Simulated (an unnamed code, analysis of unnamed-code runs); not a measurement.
## N_i (6-fold void) (−3) in a 54-atom cell of AlN (F-43m)

One charge state (−3) of a self-interstitial in AlN (F-43m), run in a cell of 54 host atoms with 1 N put in.

Calculated with the unnamed code; plane-wave PAW DFT, PBE; relaxation and single points of a defect supercell at fixed charge in a uniform background.

### Step 1. Starting point

The cell holds 55 atoms: 27 Al and 28 N. Cell: a = 9.339 Å, b = 9.339 Å, c = 9.339 Å, α = 60.0°, β = 60.0°, γ = 60.0°. It derives from AlN (space group F-43m). Nearest the centre at fractional (0.875, 0.208, 0.208): N55 at 0.00 Å, N2 at 1.83 Å, Al3 at 1.83 Å, Al7 at 1.83 Å, N40 at 1.83 Å, N44 at 1.83 Å, Al45 at 1.83 Å, Al1 at 2.86 Å. The cell carries charge −3.

As a file:

```xyz
55
Lattice="0.0000 6.6037 6.6037 6.6037 0.0000 6.6037 6.6037 6.6037 0.0000" Properties=species:S:1:pos:R:3 pbc="T T T"
Al    0.0000    0.0000    0.0000
N     1.1006    1.1006    1.1006
Al    2.2012    2.2012    0.0000
N     3.3019    3.3019    1.1006
Al    4.4025    4.4025    0.0000
N     5.5031    5.5031    1.1006
Al    2.2012    0.0000    2.2012
N     3.3019    1.1006    3.3019
Al    4.4025    2.2012    2.2012
N     5.5031    3.3019    3.3019
Al    6.6037    4.4025    2.2012
N     7.7044    5.5031    3.3019
Al    4.4025    0.0000    4.4025
N     5.5031    1.1006    5.5031
Al    6.6037    2.2012    4.4025
N     7.7044    3.3019    5.5031
Al    8.8050    4.4025    4.4025
N     9.9056    5.5031    5.5031
Al    0.0000    2.2012    2.2012
N     1.1006    3.3019    3.3019
Al    2.2012    4.4025    2.2012
N     3.3019    5.5031    3.3019
Al    4.4025    6.6037    2.2012
N     5.5031    7.7044    3.3019
Al    2.2012    2.2012    4.4025
N     3.3019    3.3019    5.5031
Al    4.4025    4.4025    4.4025
N     5.5031    5.5031    5.5031
Al    6.6037    6.6037    4.4025
N     7.7044    7.7044    5.5031
Al    4.4025    2.2012    6.6037
N     5.5031    3.3019    7.7044
Al    6.6037    4.4025    6.6037
N     7.7044    5.5031    7.7044
Al    8.8050    6.6037    6.6037
N     9.9056    7.7044    7.7044
Al    0.0000    4.4025    4.4025
N     1.1006    5.5031    5.5031
Al    2.2012    6.6037    4.4025
N     3.3019    7.7044    5.5031
Al    4.4025    8.8050    4.4025
N     5.5031    9.9056    5.5031
Al    2.2012    4.4025    6.6037
N     3.3019    5.5031    7.7044
Al    4.4025    6.6037    6.6037
N     5.5031    7.7044    7.7044
Al    6.6037    8.8050    6.6037
N     7.7044    9.9056    7.7044
Al    4.4025    4.4025    8.8050
N     5.5031    5.5031    9.9056
Al    6.6037    6.6037    8.8050
N     7.7044    7.7044    9.9056
Al    8.8050    8.8050    8.8050
N     9.9056    9.9056    9.9056
N     2.7516    7.1541    7.1541
```

Screening for the image-charge correction: ε∞ = 4.64, ε0 = 8.51, computed on the host (DFPT, PBEsol, on the r2SCAN cell), and a cell off the functional's own equilibrium shifts the ionic part.

The cell's shortest repeat is 9.3 Å.

### Step 2. Relaxing the atoms, PBE

Each atom starts 0.05 Å or so off its site in a random direction: a symmetric start keeps its symmetry, and would miss off-centre moves and Jahn–Teller distortions. Forces are taken at the zone centre alone. The cell holds 3 electrons more than the neutral one, with a uniform background that keeps it neutral on the whole.

Contents of qm3.relax_smeared/input.yaml:

```yaml
crystal:
  lattice:
    - [0.0, 6.60374937, 6.60374937]
    - [6.60374937, 0.0, 6.60374937]
    - [6.60374937, 6.60374937, 0.0]
  atoms:
    - { symbol: Al, position: [0.0, 0.0, 0.0] }
    - { symbol: "N", position: [0.08333333, 0.08333333, 0.08333333] }
    - { symbol: Al, position: [0.0, 0.0, 0.33333333] }
    - { symbol: "N", position: [0.08333333, 0.08333333, 0.41666667] }
    - { symbol: Al, position: [0.0, 0.0, 0.66666667] }
    - { symbol: "N", position: [0.08333333, 0.08333333, 0.75] }
    - { symbol: Al, position: [0.0, 0.33333333, 0.0] }
    - { symbol: "N", position: [0.08333333, 0.41666667, 0.08333333] }
    - { symbol: Al, position: [0.0, 0.33333333, 0.33333333] }
    - { symbol: "N", position: [0.08333333, 0.41666667, 0.41666667] }
    - { symbol: Al, position: [0.0, 0.33333333, 0.66666667] }
    - { symbol: "N", position: [0.08333333, 0.41666667, 0.75] }
    - { symbol: Al, position: [0.0, 0.66666667, 0.0] }
    - { symbol: "N", position: [0.08333333, 0.75, 0.08333333] }
    - { symbol: Al, position: [0.0, 0.66666667, 0.33333333] }
    - { symbol: "N", position: [0.08333333, 0.75, 0.41666667] }
    - { symbol: Al, position: [0.0, 0.66666667, 0.66666667] }
    - { symbol: "N", position: [0.08333333, 0.75, 0.75] }
    - { symbol: Al, position: [0.33333333, 0.0, 0.0] }
    - { symbol: "N", position: [0.41666667, 0.08333333, 0.08333333] }
    - { symbol: Al, position: [0.33333333, 0.0, 0.33333333] }
    - { symbol: "N", position: [0.41666667, 0.08333333, 0.41666667] }
    - { symbol: Al, position: [0.33333333, 0.0, 0.66666667] }
    - { symbol: "N", position: [0.41666667, 0.08333333, 0.75] }
    - { symbol: Al, position: [0.33333333, 0.33333333, 0.0] }
    - { symbol: "N", position: [0.41666667, 0.41666667, 0.08333333] }
    - { symbol: Al, position: [0.33333333, 0.33333333, 0.33333333] }
    - { symbol: "N", position: [0.41666667, 0.41666667, 0.41666667] }
    - { symbol: Al, position: [0.33333333, 0.33333333, 0.66666667] }
    - { symbol: "N", position: [0.41666667, 0.41666667, 0.75] }
    - { symbol: Al, position: [0.33333333, 0.66666667, 0.0] }
    - { symbol: "N", position: [0.41666667, 0.75, 0.08333333] }
    - { symbol: Al, position: [0.33333333, 0.66666667, 0.33333333] }
    - { symbol: "N", position: [0.41666667, 0.75, 0.41666667] }
    - { symbol: Al, position: [0.33333333, 0.66666667, 0.66666667] }
    - { symbol: "N", position: [0.41666667, 0.75, 0.75] }
    - { symbol: Al, position: [0.66666667, 0.0, 0.0] }
    - { symbol: "N", position: [0.75, 0.08333333, 0.08333333] }
    - { symbol: Al, position: [0.66666667, 0.0, 0.33333333] }
    - { symbol: "N", position: [0.75, 0.08333333, 0.41666667] }
    - { symbol: Al, position: [0.66666667, 0.0, 0.66666667] }
    - { symbol: "N", position: [0.75, 0.08333333, 0.75] }
    - { symbol: Al, position: [0.66666667, 0.33333333, 0.0] }
    - { symbol: "N", position: [0.75, 0.41666667, 0.08333333] }
    - { symbol: Al, position: [0.66666667, 0.33333333, 0.33333333] }
    - { symbol: "N", position: [0.75, 0.41666667, 0.41666667] }
    - { symbol: Al, position: [0.66666667, 0.33333333, 0.66666667] }
    - { symbol: "N", position: [0.75, 0.41666667, 0.75] }
    - { symbol: Al, position: [0.66666667, 0.66666667, 0.0] }
    - { symbol: "N", position: [0.75, 0.75, 0.08333333] }
    - { symbol: Al, position: [0.66666667, 0.66666667, 0.33333333] }
    - { symbol: "N", position: [0.75, 0.75, 0.41666667] }
    - { symbol: Al, position: [0.66666667, 0.66666667, 0.66666667] }
    - { symbol: "N", position: [0.75, 0.75, 0.75] }
    - { symbol: "N", position: [0.875, 0.208333, 0.208333] }
  host:
    repeats: [3, 3, 3]
    atoms:
      - { symbol: Al, position: [0.0, 0.0, 0.0] }
      - { symbol: "N", position: [0.25, 0.25, 0.25] }
total_charge: -3
basis:
  ecutwfc: 420
  xc_grid: 2
hamiltonian:
  xc: pbe
  pseudopotentials: { kind: paw, paw: { folder: soft_1 } }
kpoints:
  mp_grid: { grid: [1, 1, 1] }
scf:
  occupations: { method: fermi_dirac, width: 0.01 }
  max_iter: 60
output:
  forces: true
  charged_corrections:
    epsilon: 4.64
    static_epsilon: 8.51
    defect_position: [0.875, 0.208333, 0.208333]
relax:
  f_tol: 0.01
  max_steps: 80
  random_displacement: { amplitude: 0.05, seed: 8675 }
checkpoint:
  write: "../qm3.relax_smeared.run"
  compress: false
  write_wavefunctions: true
  write_every: 100000
```

Started as:

```bash
$ dft run input.yaml --threads 4 --pin off --max-ram 7536MiB --backend cpu --events-out ev --progress --plain --runs-dir out
```

Numbers of over 12 decimals in the logs are rounded to 6 here.

The log of the run:

```text
[... repeated set-up lines and file paths are left out, and long positions are rounded to six places ...]
Engine: dft, aarch64-unknown-linux-gnu
Pseudopotentials: kind: paw
Pseudopotential: Al, paw, valence charge 3, recommended cutoff 420 eV (normal), soft_1/Al.paw
Pseudopotential: N, paw, valence charge 5, recommended cutoff 420 eV (normal), soft_1/N.paw
Functional definition: PBE
  parameter kappa = 0.804
  parameter beta = 0.066725
  exchange = pbe_x(kappa = kappa, mu = beta*pi^2/3)
  correlation = pbe_c(beta = beta)
Crystal: 55 atoms, lattice volume = 575.972 Å³
Basis set: ecut = 420 eV, 11191 PW (Γ), exchange–correlation on 128×128×128 points (8 copies of the dense FFT grid, shifted against one another)
Bands: 167, of which v1, the nominal top of the filled ones, is band 112 counted from 1 (111 counted from 0)
Symmetry: 1 space group operations
k-points: 1
Non-local potential: Al, projectors of the file, l = 0: 2, l = 1: 2, l = 2: 1
Non-local potential: N, projectors of the file, l = 0: 2, l = 1: 2, l = 2: 1
PAW form: soft (Blöchl's): semilocal exchange-correlation on the pseudo side does not see the compensation charge
PAW one-centre angular grid: Al, 110 points (default); XC on 64 Gauss nodes
PAW one-centre angular grid: N, 110 points (default); XC on 64 Gauss nodes
Initial density: superposition of atomic densities (chi_scale 0.1, normalization cell, long waves kept (reshape's long-wave potential 0.18 eV rms))
Initial wavefunctions: pseudopotential atomic-orbital guess
Functional: x = pbe(κ = 0.804, μ = 0.219515), c = pbe(β = 0.066725)
SCF iter   1: F=—  HF=-25322.522605 eV  |F-HF|=—  |Δ(HF+E_count)|=         —  Δρ=1.26e-1  dr2=1.19e2  ethr=3.10e-3  ⟨swp⟩=6.0  Hψ=734  notcnv=0  defer=28
preconditioner: auto → Resta (q_TF=auto, 2.331 Å⁻¹)  ε∞=3.8  [insulator: Δε(μ)=0.194 eV  Ē_g=13.868 eV  σ=0.010 eV  W_gap=1.00  n_scr=136 (ndim 8)  ℏωp=23.2 eV  f_vac=0.000  D(μ)=0.02/eV (n_scr^D=0)  ε∞_Penn≈3.8]
SCF iter   2: F=—  HF=-25294.495540 eV  |F-HF|=—  |Δ(HF+E_count)|=    2.80e1  Δρ=4.95e-2  dr2=1.56e1  ethr=3.10e-3  ⟨swp⟩=3.0  Hψ=318  notcnv=0  defer=48
SCF iter   3: F=—  HF=-25291.139948 eV  |F-HF|=—  |Δ(HF+E_count)|=    3.36e0  Δρ=3.08e-2  dr2=8.10e0  ethr=3.10e-3  ⟨swp⟩=3.0  Hψ=236  notcnv=0  defer=48
SCF iter   4: F=—  HF=-25290.390676 eV  |F-HF|=—  |Δ(HF+E_count)|=   7.49e-1  Δρ=8.71e-3  dr2=3.55e-1  ethr=3.10e-3  ⟨swp⟩=2.0  Hψ=200  notcnv=0  defer=48
SCF iter   5: F=—  HF=-25290.409946 eV  |F-HF|=—  |Δ(HF+E_count)|=   1.93e-2  Δρ=7.60e-3  dr2=6.43e-1  ethr=1.58e-4  ⟨swp⟩=3.0  Hψ=238  notcnv=0  defer=48
SCF iter   6: F=—  HF=-25290.410201 eV  |F-HF|=—  |Δ(HF+E_count)|=   2.55e-4  Δρ=8.90e-3  dr2=9.55e-1  ethr=1.58e-4  ⟨swp⟩=2.0  Hψ=128  notcnv=0  defer=48
SCF iter   7: F=—  HF=-25290.392206 eV  |F-HF|=—  |Δ(HF+E_count)|=   1.80e-2  Δρ=1.31e-3  dr2=1.64e-2  ethr=1.58e-4  ⟨swp⟩=1.0  Hψ=119  notcnv=0  defer=48
SCF iter   8: F=—  HF=-25290.392087 eV  |F-HF|=—  |Δ(HF+E_count)|=   1.19e-4  Δρ=5.22e-4  dr2=2.40e-3  ethr=7.31e-6  ⟨swp⟩=2.0  Hψ=196  notcnv=0  defer=48
SCF iter   9: F=—  HF=-25290.392904 eV  |F-HF|=—  |Δ(HF+E_count)|=   8.17e-4  Δρ=1.23e-4  dr2=1.43e-4  ethr=1.07e-6  ⟨swp⟩=1.0  Hψ=119  notcnv=0  defer=48
SCF iter  10: F=—  HF=-25290.392909 eV  |F-HF|=—  |Δ(HF+E_count)|=   5.07e-6  Δρ=4.56e-5  dr2=2.09e-5  ethr=6.36e-8  ⟨swp⟩=2.0  Hψ=120  notcnv=0  defer=48
SCF iter  11: F=-25290.392910 eV  HF=-25290.392910 eV  |F-HF|=1.97e-7  |Δ(HF+E_count)|=   7.04e-7  Δρ=7.01e-6  dr2=3.06e-7  ethr=1.12e-9  ⟨swp⟩=3.0  Hψ=405  notcnv=0
SCF 1 converged in 11 iterations: F = -25290.392910 eV  dr2 = 3.06e-7
  greatest PAW one-centre occupation: 0.861 electrons in one spin orbital (limit 2), on the N atom at site 54 (counted from 0), in its partial waves of l = 0
relax step   1: F+E_penalty+E_count = -25290.39290966 eV  Δ(F+E_penalty+E_count) = +0.000e0 eV  max|allowed force component| = 6.431e0 eV/Å  Δτ_max = 0.0000 Å  (11 SCF iters, dr2 threshold 2.50e-6 eV, accepted)
[... the SCF cycles and remarks between the steps are left out from here to the last step ...]
relax step   2: F+E_penalty+E_count = -25293.48669932 eV  Δ(F+E_penalty+E_count) = -3.094e0 eV  max|allowed force component| = 4.225e0 eV/Å  Δτ_max = 0.1526 Å  (10 SCF iters, dr2 threshold 1.00e-4 eV, accepted)
relax step   3: F+E_penalty+E_count = -25295.80980792 eV  Δ(F+E_penalty+E_count) = -2.323e0 eV  max|allowed force component| = 3.597e0 eV/Å  Δτ_max = 0.1979 Å  (11 SCF iters, dr2 threshold 1.00e-4 eV, accepted)
relax step   4: F+E_penalty+E_count = -25297.14086055 eV  Δ(F+E_penalty+E_count) = -1.331e0 eV  max|allowed force component| = 4.187e0 eV/Å  Δτ_max = 0.2000 Å  (6 SCF iters, dr2 threshold 1.00e-4 eV, accepted)
relax step   5: F+E_penalty+E_count = -25298.19021449 eV  Δ(F+E_penalty+E_count) = -1.049e0 eV  max|allowed force component| = 1.990e0 eV/Å  Δτ_max = 0.1951 Å  (6 SCF iters, dr2 threshold 1.00e-4 eV, accepted)
relax step   6: F+E_penalty+E_count = -25298.88054843 eV  Δ(F+E_penalty+E_count) = -6.903e-1 eV  max|allowed force component| = 9.914e-1 eV/Å  Δτ_max = 0.2000 Å  (6 SCF iters, dr2 threshold 1.00e-4 eV, accepted)
relax step   7: F+E_penalty+E_count = -25299.17576740 eV  Δ(F+E_penalty+E_count) = -2.952e-1 eV  max|allowed force component| = 7.181e-2 eV/Å  Δτ_max = 0.2000 Å  (6 SCF iters, dr2 threshold 1.00e-4 eV, accepted)
relax step   8: F+E_penalty+E_count = -25299.17880094 eV  Δ(F+E_penalty+E_count) = -3.034e-3 eV  max|allowed force component| = 1.466e-2 eV/Å  Δτ_max = 0.0127 Å  (6 SCF iters, dr2 threshold 3.22e-7 eV, accepted)
SCF iter   1: F=—  HF=-25299.178101 eV  |F-HF|=—  |Δ(HF+E_count)|=         —  Δρ=8.02e-5  dr2=3.83e-5  ethr=1.02e-7  ⟨swp⟩=4.0  Hψ=392  notcnv=0  defer=48
SCF iter   2: F=—  HF=-25299.178842 eV  |F-HF|=—  |Δ(HF+E_count)|=   7.41e-4  Δρ=3.13e-5  dr2=5.69e-6  ethr=1.71e-8  ⟨swp⟩=2.0  Hψ=294  notcnv=0  defer=48
SCF iter   3: F=—  HF=-25299.178841 eV  |F-HF|=—  |Δ(HF+E_count)|=   1.13e-6  Δρ=1.51e-5  dr2=1.22e-6  ethr=2.54e-9  ⟨swp⟩=2.0  Hψ=204  notcnv=0  defer=48
SCF iter   4: F=-25299.178841 eV  HF=-25299.178841 eV  |F-HF|=9.27e-9  |Δ(HF+E_count)|=   2.07e-7  Δρ=2.56e-6  dr2=3.54e-8  ethr=4.46e-11  ⟨swp⟩=2.0  Hψ=503  notcnv=0
SCF 9 converged in 4 iterations: F = -25299.178841 eV  dr2 = 3.54e-8
relax step   9: F+E_penalty+E_count = -25299.17884071 eV  Δ(F+E_penalty+E_count) = -3.977e-5 eV  max|allowed force component| = 1.258e-3 eV/Å  Δτ_max = 0.0013 Å  (4 SCF iters, accepted)
NSCF: frozen V_eff on 1 k-points
the band table was solved once a step of the walk had ended and its energy, with any forces and stress, was formed, with the checks that follow a solve (881 applications of the Hamiltonian). They found nothing against the state; [...]
SCF converged after 4 iterations
Free energy (F): -25299.178841 eV
Harris-Foulkes:  -25299.178841 eV  (|F-HF|=9.27e-9)
Internal energy: -25299.178841 eV  (E = F + TS)
E sigma→0 (E₀):  -25299.178841 eV
Fermi energy:    9.866918 eV
--- Per-component energies (eV) ---
  E_band       = 457.467659
  E_kinetic    = 4427.728435
  E_local      = -5979.569469  (includes V_loc(G=0)·N_el)
  E_nonlocal   = 1241.744691
  E_hartree    = 2223.727162
  E_xc         = -2764.030278
  E_vxc        = -3003.255452  (∫ρ·V_xc dr)
  E_paw        = -16276.199776  (= ΣΔE_a)
  E_vpaw       = -676.658179  (= ΣTr[D̂ρ^β])
  E_aug_tail   = 0.024378  (compensation charges beyond the density's cutoff)
  E_ewald      = -8172.603985
  E_smearing   = -0.000000  (= −TS)
  E_closure    = 0.000000  (closes the sum)
  E_deformation_potential = -51.011756  (in the stress; not in F)
  Σ components = -25299.178841   (vs F -25299.178841, Δ=0.00e0)
--- Forces (eV/Å), atoms counted from 1 ---
  atom   1  Al     0.00007214    -0.00024056    -0.00024273
  atom   2  N     -0.00016158     0.00038582    -0.00026795
  atom   3  Al    -0.00021486     0.00048363     0.00001387
  [... 3 atoms left out ...]
  atom   7  Al    -0.00036629    -0.00018196     0.00019354
  [... 30 atoms left out ...]
  atom  38  N     -0.00014262    -0.00010928    -0.00021463
  atom  39  Al    -0.00051158    -0.00047894    -0.00052194
  atom  40  N     -0.00010324    -0.00005118    -0.00005371
  [... 3 atoms left out ...]
  atom  44  N      0.00037138    -0.00059878    -0.00019328
  atom  45  Al     0.00026621    -0.00013578    -0.00007492
  [... 9 atoms left out ...]
  atom  55  N     -0.00038733    -0.00001549    -0.00028735
  max |Σ_I F_I| component: 3.32e-5 eV/Å
--- Charged-cell corrections in eV (Makov–Payne, q = -3.000 e, ε = 8.510) ---
  F (periodic)     = -25299.178841  (uncorrected; the corrections below are reported, never added to it)
  E_corr1          = +2.643263  (monopole, q²α_M/2εL)
  F Makov-Payne    = -25296.535577  (F + E_corr1; no measured alignment; for a localised charge, not one spread in a band: unchecked)
  no potential alignment in this run, which stands beside a crystal: run the host's input off dft write-host-input, and read the two finished runs by dft place-levels (neither reads a slab, a wire or a sheet, whose cell leaves a vacuum)
--- Band table (eV) ---
  k-point 0: bands = ["-8.0776", "-6.7702", "-6.7702", "-6.7702", [... 159 left out ...] "17.3791", "18.0581", "18.0582", "18.0582"]
--- Relaxed structure (9 steps of the walk, 9 accepted, 0 SCFs on fresh bases) ---
  F+E_penalty+E_count = -25299.17884071 eV   max|allowed force component| = 1.258e-3 eV/Å
  atoms:
    - { symbol: Al, position: [0.002211, -0.003459, -0.002823] }
    - { symbol: N, position: [0.100435, 0.064634, 0.065262] }
    - { symbol: Al, position: [-0.006086, 0.016055, 0.326873] }
    [... 3 atoms left out ...]
    - { symbol: Al, position: [-0.006085, 0.326238, 0.016693] }
    [... 30 atoms left out ...]
    - { symbol: N, position: [0.749447, 0.081769, 0.082406] }
    - { symbol: Al, position: [0.664220, -0.003457, 0.335170] }
    - { symbol: N, position: [0.732307, 0.064630, 0.433395] }
    [... 3 atoms left out ...]
    - { symbol: N, position: [0.732312, 0.432755, 0.065264] }
    - { symbol: Al, position: [0.683731, 0.326237, 0.326874] }
    [... 9 atoms left out ...]
    - { symbol: N, position: [0.916367, 0.248691, 0.249329] }
```

It took 18 s on 4 threads of Arm Neoverse V2, shared host; peak memory 0.65 GiB.

Step by step:

```csv
step,energy less that of the first step (eV),largest force component (eV/Å)
1,0.0000,6.4305
2,-3.0938,4.2253
3,-5.4169,3.5969
4,-6.7480,4.1872
5,-7.7973,1.9898
6,-8.4876,0.9914
7,-8.7829,0.0718
8,-8.7859,0.0147
9,-8.7859,0.0013
```

The atoms that moved most (Å, from the sites as typed, ahead of the random displacement, the mean shift of all atoms taken out):

```csv
atom,dx,dy,dz,length
N55,0.540,0.540,0.540,0.936
N2,-0.240,-0.010,-0.010,0.240
N40,-0.010,-0.010,-0.240,0.240
N44,-0.010,-0.240,-0.010,0.240
N4,-0.010,0.220,-0.010,0.220
N46,0.220,-0.010,-0.010,0.220
N8,-0.010,-0.010,0.220,0.220
Al9,-0.086,-0.086,-0.086,0.150
```

The largest force component ends at 0.0013 eV/Å, within the tolerance of 0.01 eV/Å. The energy fell by 8.79 eV, counted from the randomly displaced start.

Neighbours of N55 at the end:

```csv
atom,distance (Å)
Al3,1.774
Al45,1.774
Al9,1.774
Al7,1.774
N8,2.431
N46,2.431
N44,2.431
N40,2.431
N4,2.431
N2,2.431
```

(Continued in part 2 of 2.)

[Logs are printed without paths, hosts, clocks, repeated set-up lines and the standing remarks that a program may print on its own settings, such as how far it seeks lower states.]

[Hosts, paths, dates, database ids (printed as entryN), source tags and the programs' standing remarks are cut or masked in the printed files.]

[A defect's name tells the site on which it was built; relaxed atoms can leave that site.]

[For some hosts the program warned that the k-mesh of the response run may be too coarse for force constants and the static dielectric constant; such warnings are not shown here.]
